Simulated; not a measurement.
# Effective band structure of NaCeSe2

How much of the parent's band structure survives the superstructure in NaCeSe2? Spin–orbit coupling is left out of the bands unless a step names it.

Program: an electronic-structure code. Level of theory: DFT, LDA+U, plane-wave PAW, default files, scalar-relativistic, in the first sound run; inputs show where later runs differ. Results are calculated unless marked as measured.

In doubt: a part-filled 4f shell, where there is one, can sit in one of many states, so energies may not be the lowest and differences between runs may mislead; derivatives with an open 4f shell can jump between states, which bears on forces and vibrations.

### Step 1. The starting structure

The structure is trigonal, space group R-3m (No. 166). The conventional cell has a = 4.301 Å, b = 4.301 Å, c = 20.731 Å, α = 90.00°, β = 90.00°, γ = 120.00°. Nearest to Ce lie 6 Se at 2.98 Å. Nearest to Se lie 3 Ce at 2.98 Å and 3 Na at 3.07 Å. Nearest to Na lie 6 Se at 3.07 Å. Farther neighbours and most contacts between anions are not listed.

### Step 2. Effective bands

The supercell folds the bands of 2 small cells together. Projecting each state on the small cell's wave vectors undoes that and gives the initial-state part of what angle-resolved photoemission maps, without matrix elements.

Contents of input.yaml:

```yaml
crystal:
  lattice:
    - [2.1507051848, 1.2417102174, 6.9104842967]
    - [-2.1507051848, 1.2417102174, 6.9104842967]
    - [0.0, -2.4834204348, 6.9104842967]
  atoms:
    - { symbol: Ce, position: [0.0, 0.0, 0.0], spin: 1.0 }
    - { symbol: Se, position: [0.25405723, 0.25405723, 0.25405723] }
    - { symbol: Se, position: [0.74594277, 0.74594277, 0.74594277] }
    - { symbol: Na, position: [0.5, 0.5, 0.5] }
magnetization:
  spin_polarized: true
kpoints:
  mp_grid: { grid: [10, 10, 10] }
  band_path:
    path:
      - [[0.0, 0.0, 0.0], [0.5, 0.5, 0.5], [0.811809, 0.188191, 0.5]]
      - [[0.5, -0.188191, 0.188191], [0.5, 0.0, 0.0], [0.0, 0.0, 0.0], [0.344096, -0.344096, 0.0]]
      - [[0.655904, 0.0, 0.344096], [0.5, 0.0, 0.5], [0.0, 0.0, 0.0]]
    npoints: 7
scf:
  occupations: { method: fermi_dirac, width: 0.05 }
  n_extra_bands: 10
hamiltonian:
  xc: lda
  pseudopotentials: { kind: paw }
  hubbard: [{ species: Ce, l: f, u_eff: 5 }]
output:
  forces: true
  stress: true
  dos:
    projected: true
    de: 0.05
    e_range: [-30, 12]
    nscf_kmesh: { grid: [14, 14, 14] }
  fatbands: true
  eigenstates:
    kpoints:
      - [0.0, 0.0, 0.0]
      - [-0.04120858, -0.04075292, -0.08287283]
      - [-0.08241717, -0.08150583, -0.16574567]
      - [-0.12362575, -0.12225875, -0.2486185]
      - [-0.16483433, -0.16301167, -0.33149133]
      - [-0.20604292, -0.20376458, -0.41436417]
      # [... 46 more points ...]
      - [-0.32963967, -0.40840633, 0.08615467]
      - [-0.41207133, -0.44872067, 0.04584033]
    e_range: [-9.0, 4.0]
    unfold: { supercell_matrix: [[1, 1, -2], [1, 0, -2], [0, 1, -2]] }
```

Command:

```bash
dft run input.yaml --threads 4 --pin off --max-ram 10240MiB --backend cpu --events-out ev --progress --plain --runs-dir out
```

Numbers of over 12 decimals in the logs are rounded to 6 here.

Output:

```text
basis.fft_grid_basis auto: the FFT boxes are laid along the combinations [[1, 0, -1], [0, 1, -1], [0, 0, 1]] of the cell's own vectors, 4.301, 4.301 and 7.343 Å long. The dense box has 30×30×50 points. Along the cell's own vectors, as sized, it would have 50×50×50, 2.78 times as many. Of the 12 symmetry operations that the crystal satisfies within crystal.symmetry.tolerance (time reversal apart; of a slab, those that [...]
Ce: projections on atomic orbitals take those of the free atom [Kr 4d10] 4f1 5s2 5p6 5d1 6s2, of charge +0.00 (hamiltonian.pseudopotentials.projection_atoms); the dataset's partial waves leave at most 1.4e-5 of an orbital's norm unspanned inside its sphere
Se: projections on atomic orbitals take those of the free atom [Ar] 3d10 4s2 4p4, of charge +0.00 (hamiltonian.pseudopotentials.projection_atoms); the dataset's partial waves leave at most 2.3e-6 of an orbital's norm unspanned inside its sphere
Na: projections on atomic orbitals take those of the free atom [He] 2s2 2p6 3s1, of charge +0.00 (hamiltonian.pseudopotentials.projection_atoms); the dataset's partial waves leave at most 1.8e-8 of an orbital's norm unspanned inside its sphere
scf.n_extra_bands = 10 over 27 filled bands (N_el = 53.0): the run solves 37 bands
Engine: dft, x86_64-unknown-linux-gnu
Pseudopotentials: kind: paw
Pseudopotential: Ce, paw, valence charge 12, recommended cutoff 420 eV (normal), Ce.paw
Pseudopotential: Se, paw, valence charge 16, recommended cutoff 420 eV (normal), Se.paw
Pseudopotential: Na, paw, valence charge 9, recommended cutoff 420 eV (normal), Na.paw
Functional definition: SPW92
  exchange = slater_x
  correlation = pw_c
Crystal: 4 atoms, lattice volume = 110.729 Å³
Basis set: ecut = 420 eV, 2159 PW (Γ), FFT grids on a1−a3, a2−a3, a3
Bands: 42, of which v1, the nominal top of the filled ones, is band 27 counted from 1 (26 counted from 0)
Symmetry: 12 space group operations
Space group: R-3m (ITA 166), of the structure as read, at distance tolerance 4.8e-5 Å
Magnetic group: BNS 166.97 (UNI 1327), of the structure as read, at distance tolerance 4.8e-5 Å
k-points: 116 of 1000
Non-local potential: Ce, projectors of the file, l = 0: 3, l = 1: 2, l = 2: 2, l = 3: 3
Non-local potential: Se, projectors of the file, l = 0: 2, l = 1: 2, l = 2: 3, l = 3: 1
Non-local potential: Na, projectors of the file, l = 0: 3, l = 1: 2, l = 2: 1
PAW form: soft (Blöchl's): semilocal exchange-correlation on the pseudo side does not see the compensation charge
PAW frozen core: Ce, regenerated for the run's functional, and the local potential with it (the file was generated under x = pbe(κ = 0.804, μ = 0.219515), c = pbe(β = 0.066725))
PAW frozen core: Se, regenerated for the run's functional, and the local potential with it (the file was generated under x = pbe(κ = 0.804, μ = 0.219515), c = pbe(β = 0.066725))
PAW frozen core: Na, regenerated for the run's functional, and the local potential with it (the file was generated under x = pbe(κ = 0.804, μ = 0.219515), c = pbe(β = 0.066725))
PAW one-centre angular grid: Ce, 590 points (default); XC on 64 Gauss nodes
PAW one-centre angular grid: Se, 590 points (default); XC on 64 Gauss nodes
PAW one-centre angular grid: Na, 110 points (default); XC on 64 Gauss nodes
Initial density: superposition of atomic densities (chi_scale 0.1, normalization cell, long waves kept (reshape's long-wave potential 0.01 eV rms))
Initial wavefunctions: pseudopotential atomic-orbital guess
Functional: x = slater, c = lda
SCF iter   1: F=—  HF=-18637.544828 eV  |F-HF|=—  |Δ(HF+E_count)|=         —  Δρ=6.07e-2 (↑2.79e-2 ↓6.07e-2)  dr2=3.04e0  dr2_m=5.49e-1  M=1.000 μB ∫|m|=1.026 μB  β_m=0.30  ethr=3.10e-3  ⟨swp⟩=5.7  Hψ=37636  notcnv=0  defer=132
preconditioner: auto → Kerker (q_TF=auto, 2.413 Å⁻¹)  [metal: Δε(μ)=0.009 eV  Ē_g=8.051 eV  σ=0.050 eV  W_gap=0.05  n_scr=28 (ndim 8)  ℏωp=14.5 eV  f_vac=0.001  D(μ)=1.68/eV (n_scr^D=2)]
spin=Collinear: Kerker preconditioning applied to the charge; magnetization (m = ρ↑ − ρ↓) channel mixes plain (no charge-response kernel on spin).
SCF iter   2: F=—  HF=-18636.820447 eV  |F-HF|=—  |Δ(HF+E_count)|=   7.24e-1  Δρ=4.29e-2 (↑1.94e-2 ↓4.29e-2)  dr2=1.50e0  dr2_m=2.82e-1  M=1.000 μB ∫|m|=1.025 μB  β_m=0.63  ethr=3.10e-3  ⟨swp⟩=2.3  Hψ=14146  notcnv=0
SCF iter   3: F=—  HF=-18636.239798 eV  |F-HF|=—  |Δ(HF+E_count)|=   5.81e-1  Δρ=3.85e-3 (↑3.83e-3 ↓3.85e-3)  dr2=7.21e-2  dr2_m=1.32e-3  M=1.000 μB ∫|m|=1.020 μB  β_m=0.73  ethr=2.83e-3  ⟨swp⟩=3.0  Hψ=18896  notcnv=0
SCF iter   4: F=—  HF=-18636.223447 eV  |F-HF|=—  |Δ(HF+E_count)|=   1.64e-2  Δρ=1.71e-3 (↑1.71e-3 ↓1.65e-3)  dr2=2.06e-2  dr2_m=5.27e-5  M=1.000 μB ∫|m|=1.035 μB  β_m=0.85  ethr=1.36e-4  ⟨swp⟩=2.7  Hψ=18610  notcnv=0
SCF iter   5: F=—  HF=-18636.219716 eV  |F-HF|=—  |Δ(HF+E_count)|=   3.73e-3  Δρ=6.97e-4 (↑6.92e-4 ↓6.97e-4)  dr2=3.14e-3  dr2_m=7.96e-6  M=1.000 μB ∫|m|=1.042 μB  β_m=0.85  ethr=3.89e-5  ⟨swp⟩=2.0  Hψ=19264  notcnv=0
SCF iter   6: F=—  HF=-18636.219470 eV  |F-HF|=—  |Δ(HF+E_count)|=   2.46e-4  Δρ=2.81e-4 (↑2.76e-4 ↓2.81e-4)  dr2=4.95e-4  dr2_m=1.43e-6  M=1.000 μB ∫|m|=1.050 μB  β_m=0.93  ethr=5.93e-6  ⟨swp⟩=2.2  Hψ=16294  notcnv=0
SCF iter   7: F=—  HF=-18636.219433 eV  |F-HF|=—  |Δ(HF+E_count)|=   3.68e-5  Δρ=9.39e-5 (↑9.39e-5 ↓8.22e-5)  dr2=4.25e-5  dr2_m=3.52e-7  M=1.000 μB ∫|m|=1.051 μB  β_m=0.96  ethr=9.34e-7  ⟨swp⟩=2.7  Hψ=16236  notcnv=0
Bands: 37, of which v1, the nominal top of the filled ones, is band 27 counted from 1 (26 counted from 0)
Initial density: handed on by an earlier stage of this run
SCF iter   1: F=—  HF=-18636.257528 eV  |F-HF|=—  |Δ(HF+E_count)|=         —  Δρ=1.26e-2 (↑1.26e-2 ↓3.57e-4)  dr2=3.59e-2  dr2_m=4.25e-2  M=1.000 μB ∫|m|=1.085 μB  ethr=1.89e-6  ⟨swp⟩=8.9  Hψ=49165  notcnv=0  defer=14
iteration 1: the SCF starts in the orbital order of the open f shells that the search before it chose, by its bands or by converging an SCF in each of two, with that order's moments; no other order was found more than 0.2 meV higher (one found slightly lower counts as degenerate)
preconditioner: auto → Resta (q_TF=auto, 2.413 Å⁻¹)  ε∞=5.1  [insulator: Δε(μ)=1.053 eV  Ē_g=7.145 eV  σ=0.050 eV  W_gap=0.98  n_scr=28 (ndim 8)  ℏωp=14.5 eV  f_vac=0.028  D(μ)=0.00/eV (n_scr^D=0)  ε∞_Penn≈5.1]
spin=Collinear: Resta preconditioning applied to the charge; magnetization (m = ρ↑ − ρ↓) channel mixes plain (no charge-response kernel on spin).
SCF iter   2: F=—  HF=-18636.260883 eV  |F-HF|=—  |Δ(HF+E_count)|=   3.35e-3  Δρ=6.51e-4 (↑5.03e-4 ↓6.51e-4)  dr2=1.36e-3  dr2_m=7.62e-5  M=1.000 μB ∫|m|=1.084 μB  β_m=0.30  ethr=1.89e-6  ⟨swp⟩=3.7  Hψ=21750  notcnv=0
SCF iter   3: F=—  HF=-18636.260615 eV  |F-HF|=—  |Δ(HF+E_count)|=   2.67e-4  Δρ=4.52e-4 (↑2.95e-4 ↓4.52e-4)  dr2=4.40e-4  dr2_m=3.83e-5  M=1.000 μB ∫|m|=1.085 μB  β_m=0.49  ethr=1.89e-6  ⟨swp⟩=2.0  Hψ=11352  notcnv=0  defer=6
SCF iter   4: F=—  HF=-18636.260506 eV  |F-HF|=—  |Δ(HF+E_count)|=   1.10e-4  Δρ=1.38e-4 (↑5.71e-5 ↓1.38e-4)  dr2=1.78e-5  dr2_m=3.63e-6  M=1.000 μB ∫|m|=1.085 μB  β_m=0.59  ethr=8.29e-7  ⟨swp⟩=2.0  Hψ=12359  notcnv=0  defer=6
SCF iter   5: F=—  HF=-18636.260504 eV  |F-HF|=—  |Δ(HF+E_count)|=   1.53e-6  Δρ=3.09e-5 (↑1.60e-5 ↓3.09e-5)  dr2=1.24e-6  dr2_m=1.75e-7  M=1.000 μB ∫|m|=1.085 μB  β_m=0.63  ethr=3.36e-8  ⟨swp⟩=2.1  Hψ=12157  notcnv=0  defer=15
SCF iter   6: F=—  HF=-18636.260504 eV  |F-HF|=—  |Δ(HF+E_count)|=   6.09e-8  Δρ=7.25e-6 (↑7.25e-6 ↓6.11e-6)  dr2=1.34e-7  dr2_m=7.90e-9  M=1.000 μB ∫|m|=1.085 μB  β_m=0.81  ethr=1.89e-10  ⟨swp⟩=6.9  Hψ=38696  notcnv=0
iter 7 did not close the SCF: its close was put off for a magnetic moment that had not settled (scf_convergence_deferred on its scf_iter line)
SCF iter   7: F=-18636.260504 eV  HF=-18636.260504 eV  |F-HF|=3.19e-8  |Δ(HF+E_count)|=   1.44e-7  Δρ=3.37e-6 (↑3.37e-6 ↓1.47e-6)  dr2=7.61e-9  dr2_m=3.69e-9  M=1.000 μB ∫|m|=1.085 μB  β_m=0.91  ethr=1.89e-10  ⟨swp⟩=5.0  Hψ=31709  notcnv=0
SCF iter   8: F=-18636.260504 eV  HF=-18636.260504 eV  |F-HF|=1.34e-8  |Δ(HF+E_count)|=   9.50e-8  Δρ=2.31e-6 (↑2.31e-6 ↓9.08e-7)  dr2=2.92e-9  dr2_m=1.62e-9  M=1.000 μB ∫|m|=1.085 μB  ethr=1.44e-11  ⟨swp⟩=2.0  Hψ=27556  notcnv=0
SCF 1 converged in 8 iterations: F = -18636.260504 eV  dr2 = 2.92e-9
  greatest PAW one-centre occupation: 1.000 electrons in one spin orbital (limit 2), on the Se atom at site 2 (counted from 0), in its partial waves of l = 2
NSCF: frozen V_eff on 52 k-points
NSCF: frozen V_eff on 288 k-points
[...]
SCF converged after 15 iterations (7 of them in the search for the orbital order of the open f shells)
Magnetization: 1.0000 μB (27.0000 up, 26.0000 down)
Absolute magnetization: 1.0654 μB (∫|ρ↑−ρ↓|, with the PAW one-centre terms)
Spin contamination: 0.0010 ħ² per cell (⟨S²⟩ above its minimum at these occupations)
Per-site moments (μB) at R_I (Å): [(0.982668, 1.228426), (-0.011545, 1.228426), (-0.011545, 1.228426), (-0.00117969, 1.268044)]
Free energy (F): -18636.260504 eV
Harris-Foulkes:  -18636.260504 eV  (|F-HF|=1.34e-8)
Internal energy: -18636.260504 eV  (E = F + TS)
E sigma→0 (E₀):  -18636.260504 eV
Fermi energy:    7.470311 eV
--- Per-component energies (eV) ---
  E_band       = -1036.789028
  E_kinetic    = 728.137740
  E_local      = -6909.295834  (includes V_loc(G=0)·N_el)
  E_nonlocal   = -1096.230002
  E_hartree    = 3158.643077
  E_xc         = -466.552375
  E_vxc        = -493.439604  (∫ρ·V_xc dr)
  E_hubbard    = 0.306055  (on-site DFT+U / exact-exchange correction)
  E_vhub       = -2.186074  (the Hubbard potential's part of the band-sum identity)
  E_paw        = -9201.635219  (= ΣΔE_a)
  E_vpaw       = 418.938749  (= ΣTr[D̂ρ^β])
  E_aug_tail   = -0.001226  (compensation charges beyond the density's cutoff)
  E_ewald      = -4854.643685
  E_core_change = 5.010965  (= ΣΔE_core)
  E_smearing   = -0.000000  (= −TS)
  E_closure    = -0.000000  (closes the sum)
  Σ components = -18636.260504   (vs F -18636.260504, Δ=0.00e0)
--- Forces (eV/Å), atoms counted from 1 ---
  atom   1  Ce     0.00000000     0.00000000    -0.00000000
  atom   2  Se     0.00000000    -0.00000000     0.08904057
  atom   3  Se    -0.00000000     0.00000000    -0.08904057
  atom   4  Na     0.00000000     0.00000000    -0.00000000
  max |Σ_I F_I| component: 1.16e-18 eV/Å
--- Stress (GPa, compression-positive) ---
       -2.133758       0.000000      -0.000000
        0.000000      -2.133758      -0.000000
       -0.000000      -0.000000      -2.086123
  P = ⅓ Tr σ = -2.1179 GPa (-21.179 kbar)
--- Band table (eV; the first three rows and the last of 232) ---
  k-point 0 ↑: bands = [... 23 lower, 5.2281, 6.4718, 6.4808, 6.4808, 9.4358, 9.4358, 9.6508, 10.0126, ... 6 higher]
  k-point 1 ↑: bands = [... 23 lower, 5.2532, 6.0682, 6.3810, 6.4912, 9.3795, 9.5845, 9.9655, 10.0542, ... 6 higher]
  k-point 2 ↑: bands = [... 23 lower, 5.2261, 5.3479, 6.1938, 6.3873, 9.2277, 9.8797, 9.9567, 10.1952, ... 6 higher]
  k-point 115 ↓: bands = [... 23 lower, 5.0265, 6.3700, 6.3700, 9.6509, 9.6509, 9.7290, 10.8259, 10.9185, ... 6 higher]
Occupation matrices written to <dir>
```

It took 56 s on 4 threads of Intel Xeon 6975P-C (Granite Rapids), shared host; peak memory 1.8 GiB.

In the SCF lines HF is the Harris–Foulkes energy and dr2 the Hartree energy of the density residual, in eV; the loop may stop once dr2 is under the threshold and the program's other checks hold. Hψ counts applications of the Hamiltonian.

This step gave:

```
free energy                                    : -18636.2605 eV
Fermi energy                                   : 7.470 eV
magnetization                                  : 1.000 μB
absolute magnetization                         : 1.065 μB
site moments                                   : 0.9827, -0.01155, -0.01155, -0.001180 μB
symmetry operations                            : 12
pressure                                       : -2.118 GPa
gap on the k-mesh                              : 1.817 eV
zero of energy                                 : valence-band maximum
share of occupied states in no projected shell : 0.0025 of the occupied states in the window
gap on the path                                : 1.805 eV
least direct gap on the path                   : 2.384 eV
valence top on path                            : 0.012 eV
```

A(k,E), total, spin up over k along the path and E. Zero: valence-band maximum.

Values in eV⁻¹, 12 rows by 16 columns, each cell a mean:
```
3.4 2.9 2.2 2.1 2.2 2.5 2.6 2.8 3.4 3.4 2.7 2.3 2.3 2.4 2.4 2.2
1.1 0.8 0.4 0.1 0.6 0.4 0.2 0.5 1.1 1.0 0.5 0.2 0.2 0.4 0.5 0.3
0.1 0.1 0.4 0.7 0.1 0.0 0.0 0.1 0.1 0.1 0.1 0.2 0.1 0.0 0.0 0.5
0.3 0.1 0.1 0.1 0.1 0.0 0.0 0.1 0.4 0.3 0.1 0.0 0.0 0.0 0.0 0.1
2.3 1.8 1.7 1.7 0.9 0.6 0.7 1.5 2.3 2.2 1.2 0.5 0.5 0.5 0.5 1.5
0.8 1.4 0.9 1.4 2.1 1.9 1.8 1.5 0.8 0.9 1.5 1.9 1.9 2.1 2.7 1.7
0.1 0.3 0.8 0.3 0.4 0.9 0.9 0.4 0.1 0.1 0.7 0.5 0.7 0.8 0.3 0.2
0.1 0.0 0.0 0.1 0.0 0.0 0.0 0.0 0.1 0.0 0.0 0.5 0.4 0.0 0.0 0.1
0.0 0.0 0.0 0.0 0.0 0.0 0.0 0.0 0.0 0.0 0.0 0.0 0.0 0.0 0.0 0.0
0.0 0.0 0.0 0.0 0.0 0.0 0.0 0.0 0.0 0.0 0.0 0.0 0.0 0.0 0.0 0.0
0.0 0.0 0.0 0.0 0.0 0.0 0.0 0.0 0.0 0.0 0.0 0.0 0.0 0.0 0.0 0.0
0.0 0.0 0.0 0.0 0.0 0.0 0.0 0.0 0.0 0.0 0.0 0.0 0.0 0.0 0.0 0.0
```
Columns: k along the path (Å⁻¹) from 0 to 4.66 (not evenly spaced); rows upwards: E (eV) from -7.74 to 3.98.

A(k,E), total, spin dn over k along the path and E. Zero: valence-band maximum.

Values in eV⁻¹, 12 rows by 16 columns, each cell a mean:
```
2.3 1.6 0.9 0.4 0.6 1.4 1.2 1.6 2.3 2.1 1.2 0.7 0.7 1.0 1.0 0.5
0.6 0.7 0.5 0.2 0.6 0.2 0.1 0.2 0.5 0.6 0.4 0.2 0.2 0.2 0.4 0.4
0.1 0.1 0.2 0.6 0.1 0.0 0.0 0.0 0.1 0.1 0.0 0.1 0.1 0.0 0.0 0.4
0.4 0.1 0.1 0.1 0.0 0.0 0.0 0.1 0.4 0.4 0.1 0.0 0.0 0.0 0.0 0.1
2.3 1.8 1.7 1.7 0.9 0.6 0.7 1.5 2.3 2.2 1.2 0.4 0.4 0.5 0.5 1.5
0.3 0.9 0.4 1.0 1.7 1.5 1.4 1.0 0.3 0.5 1.1 1.5 1.4 1.7 2.3 1.3
0.1 0.2 0.8 0.3 0.3 0.8 0.9 0.4 0.1 0.1 0.6 0.6 0.7 0.8 0.2 0.2
0.0 0.0 0.0 0.1 0.0 0.0 0.0 0.0 0.0 0.0 0.0 0.4 0.3 0.0 0.0 0.0
0.0 0.0 0.0 0.0 0.0 0.0 0.0 0.0 0.0 0.0 0.0 0.0 0.0 0.0 0.0 0.0
0.0 0.0 0.0 0.0 0.0 0.0 0.0 0.0 0.0 0.0 0.0 0.0 0.0 0.0 0.0 0.0
0.0 0.0 0.0 0.0 0.0 0.0 0.0 0.0 0.0 0.0 0.0 0.0 0.0 0.0 0.0 0.0
0.0 0.0 0.0 0.0 0.0 0.0 0.0 0.0 0.0 0.0 0.0 0.0 0.0 0.0 0.0 0.0
```
Columns: k along the path (Å⁻¹) from 0 to 4.66 (not evenly spaced); rows upwards: E (eV) from -7.74 to 3.98.

The electronic bands at the labelled points (eV, zero at the valence-band maximum; # counts the bands kept):

```tsv
point	up #6	up #7	up #8	up #9	down #5	down #6	down #7	down #8
Γ	-1.28	-0.03	-0.03	-0.03	-1.55	-0.03	-0.01	-0.01
0.57 of the way	-1.28	-0.82	-0.10	-0.10	-1.51	-0.81	-0.08	-0.08
T	-1.50	-1.28	-0.15	-0.15	-1.48	-1.48	-0.14	-0.14
0.57 of the way	-1.24	-1.03	-0.84	-0.25	-1.45	-1.06	-0.81	-0.23
H2	-1.48	-1.14	-0.96	-0.56	-1.76	-1.47	-0.94	-0.54
jump to H0	-1.48	-1.14	-0.96	-0.56	-1.76	-1.47	-0.94	-0.54
0.43 of the way	-1.18	-1.17	-1.03	-0.87	-1.56	-1.16	-1.03	-0.85
L	-1.52	-1.17	-0.69	-0.40	-1.69	-1.51	-0.68	-0.38
0.43 of the way	-1.45	-1.18	-0.42	-0.41	-1.55	-1.44	-0.41	-0.38
Γ	-1.28	-0.03	-0.03	-0.03	-1.55	-0.03	-0.01	-0.01
0.57 of the way	-1.26	-1.18	-0.92	-0.56	-1.68	-1.24	-0.92	-0.56
S0	-1.40	-1.14	-1.05	-0.59	-1.81	-1.38	-1.04	-0.57
jump to S2	-1.40	-1.14	-1.05	-0.59	-1.81	-1.38	-1.04	-0.57
0.57 of the way	-1.15	-1.15	-0.98	-0.45	-1.48	-1.14	-0.95	-0.43
F	-1.16	-1.12	-0.60	-0.58	-1.37	-1.10	-0.59	-0.57
0.43 of the way	-1.40	-1.19	-0.47	-0.30	-1.58	-1.39	-0.44	-0.28
Γ	-1.28	-0.03	-0.03	-0.03	-1.55	-0.03	-0.01	-0.01
```

Of the projections kept (Ce s, Ce d, Ce f, Se s, Se p, Na s, not projected), the largest for each band there; the rest of the weight can lie on other orbitals:

```tsv
point	up #6	up #7	up #8	up #9	down #5	down #6	down #7	down #8
Γ	Ce f 0.99	Se p 0.91	Se p 0.93	Se p 0.93	Se p 0.66	Se p 0.92	Se p 0.94	Se p 0.94
T	Se p 0.64	Ce f 1.00	Se p 0.93	Se p 0.93	Se p 0.65	Se p 0.65	Se p 0.94	Se p 0.94
H2	Se p 0.85	Ce f 0.99	Se p 0.83	Se p 0.91	Se p 0.76	Se p 0.86	Se p 0.83	Se p 0.91
H0	Se p 0.85	Ce f 0.99	Se p 0.83	Se p 0.91	Se p 0.76	Se p 0.86	Se p 0.83	Se p 0.91
L	Se p 0.70	Ce f 0.98	Se p 0.92	Se p 0.94	Se p 0.82	Se p 0.71	Se p 0.94	Se p 0.95
Γ	Ce f 0.99	Se p 0.91	Se p 0.93	Se p 0.93	Se p 0.66	Se p 0.92	Se p 0.94	Se p 0.94
```

Peaks of A(k,E) at the labelled points: for each region the eleven nearest the zero at most, each over 6 % of that point's highest, and the highest may be left out; weight and spread sum the levels within three half widths or 0.3 eV, so near peaks share levels. Peaks of the spectral function, the first 40 of 51 rows:

```tsv
point	weight on	E (eV)	A (1/eV)	weight near the peak	rms spread of levels (eV)
Γ	total	-1.56	1.933	0.94	0.139
Γ	total	-1.28	2.254	0.94	0.139
Γ	total	-0.02	21.93	5.626	0.011
Γ	total	2.94	7.495	4.57	0.097
Γ	total	3.12	12.04	4.57	0.097
Γ	total	3.5	4.072	1.268	0.083
Γ	total	3.66	4.198	1.762	0.177
Γ	total	3.98	11	2.99	0.038
X	total	-1.74	7.357	1.866	0.013
X	total	-1.38	1.468	0.869	0.091
X	total	-1.16	3.131	0.869	0.091
X	total	-0.58	14.5	3.764	0.014
X	total	1.84	4.067	1.514	0.059
X	total	1.92	4.112	1.514	0.059
X	total	3.74	5.184	2.818	0.154
U	total	-2.4	1.625	0.356	0.015
U	total	-1.9	5.898	1.359	0.009
U	total	-1.52	9.328	2.826	0.043
U	total	-1.18	2.817	1.604	0.137
U	total	-0.72	2.628	0.995	0.14
U	total	-0.42	3.734	1.171	0.124
U	total	2.44	2.996	1.097	0.06
U	total	2.52	2.988	1.097	0.06
U	total	3.68	5.308	2.951	0.158
U	total	3.98	6.964	3.434	0.147
K	total	-2.44	0.648	0.111	0.013
K	total	-1.7	9.078	4.29	0.137
K	total	-1.48	6.747	3.185	0.112
K	total	-1.14	2.949	0.801	0.061
K	total	-0.46	5.345	1.33	0.01
K	total	2.72	3.58	1.449	0.08
K	total	2.86	3.68	1.449	0.08
K	total	3.54	3.338	1.757	0.128
K	total	3.72	5.048	2.728	0.142
K	total	3.9	6.01	2.807	0.141
L	total	-2.96	7.243	1.877	0.013
L	total	-1.38	8.193	4.134	0.126
L	total	-1.12	9.24	4.134	0.126
L	total	-0.6	1.187	0.233	0.013
L	total	1.82	1.36	0.486	0.059
```

Edge weights, by row:

```tsv
state (among the solved points)	E (eV)	k1	k2	k3	weight
valence top	0.017	0.1616	0.0803	0.0812	0.807
valence top	0.017	0.1616	0.0803	0.5812	0.193
conduction bottom	1.817	0.5027	0	0.5027	0.751
conduction bottom	1.817	0.5027	0	0.0027	0.249
```

[end of part 1 of 2]

[Logs are printed without paths, hosts, clocks, repeated set-up lines and the standing remarks that a program may print on its own settings, such as how far it seeks lower states.]

[Hosts, paths, dates, database ids (printed as entryN), source tags and the programs' standing remarks are cut or masked in the printed files.]

[Maps of the electrostatic potential energy from the program leave out the sawtooth potential of an applied field or a dipole correction, so their vacuum need not be flat; work functions include it.]
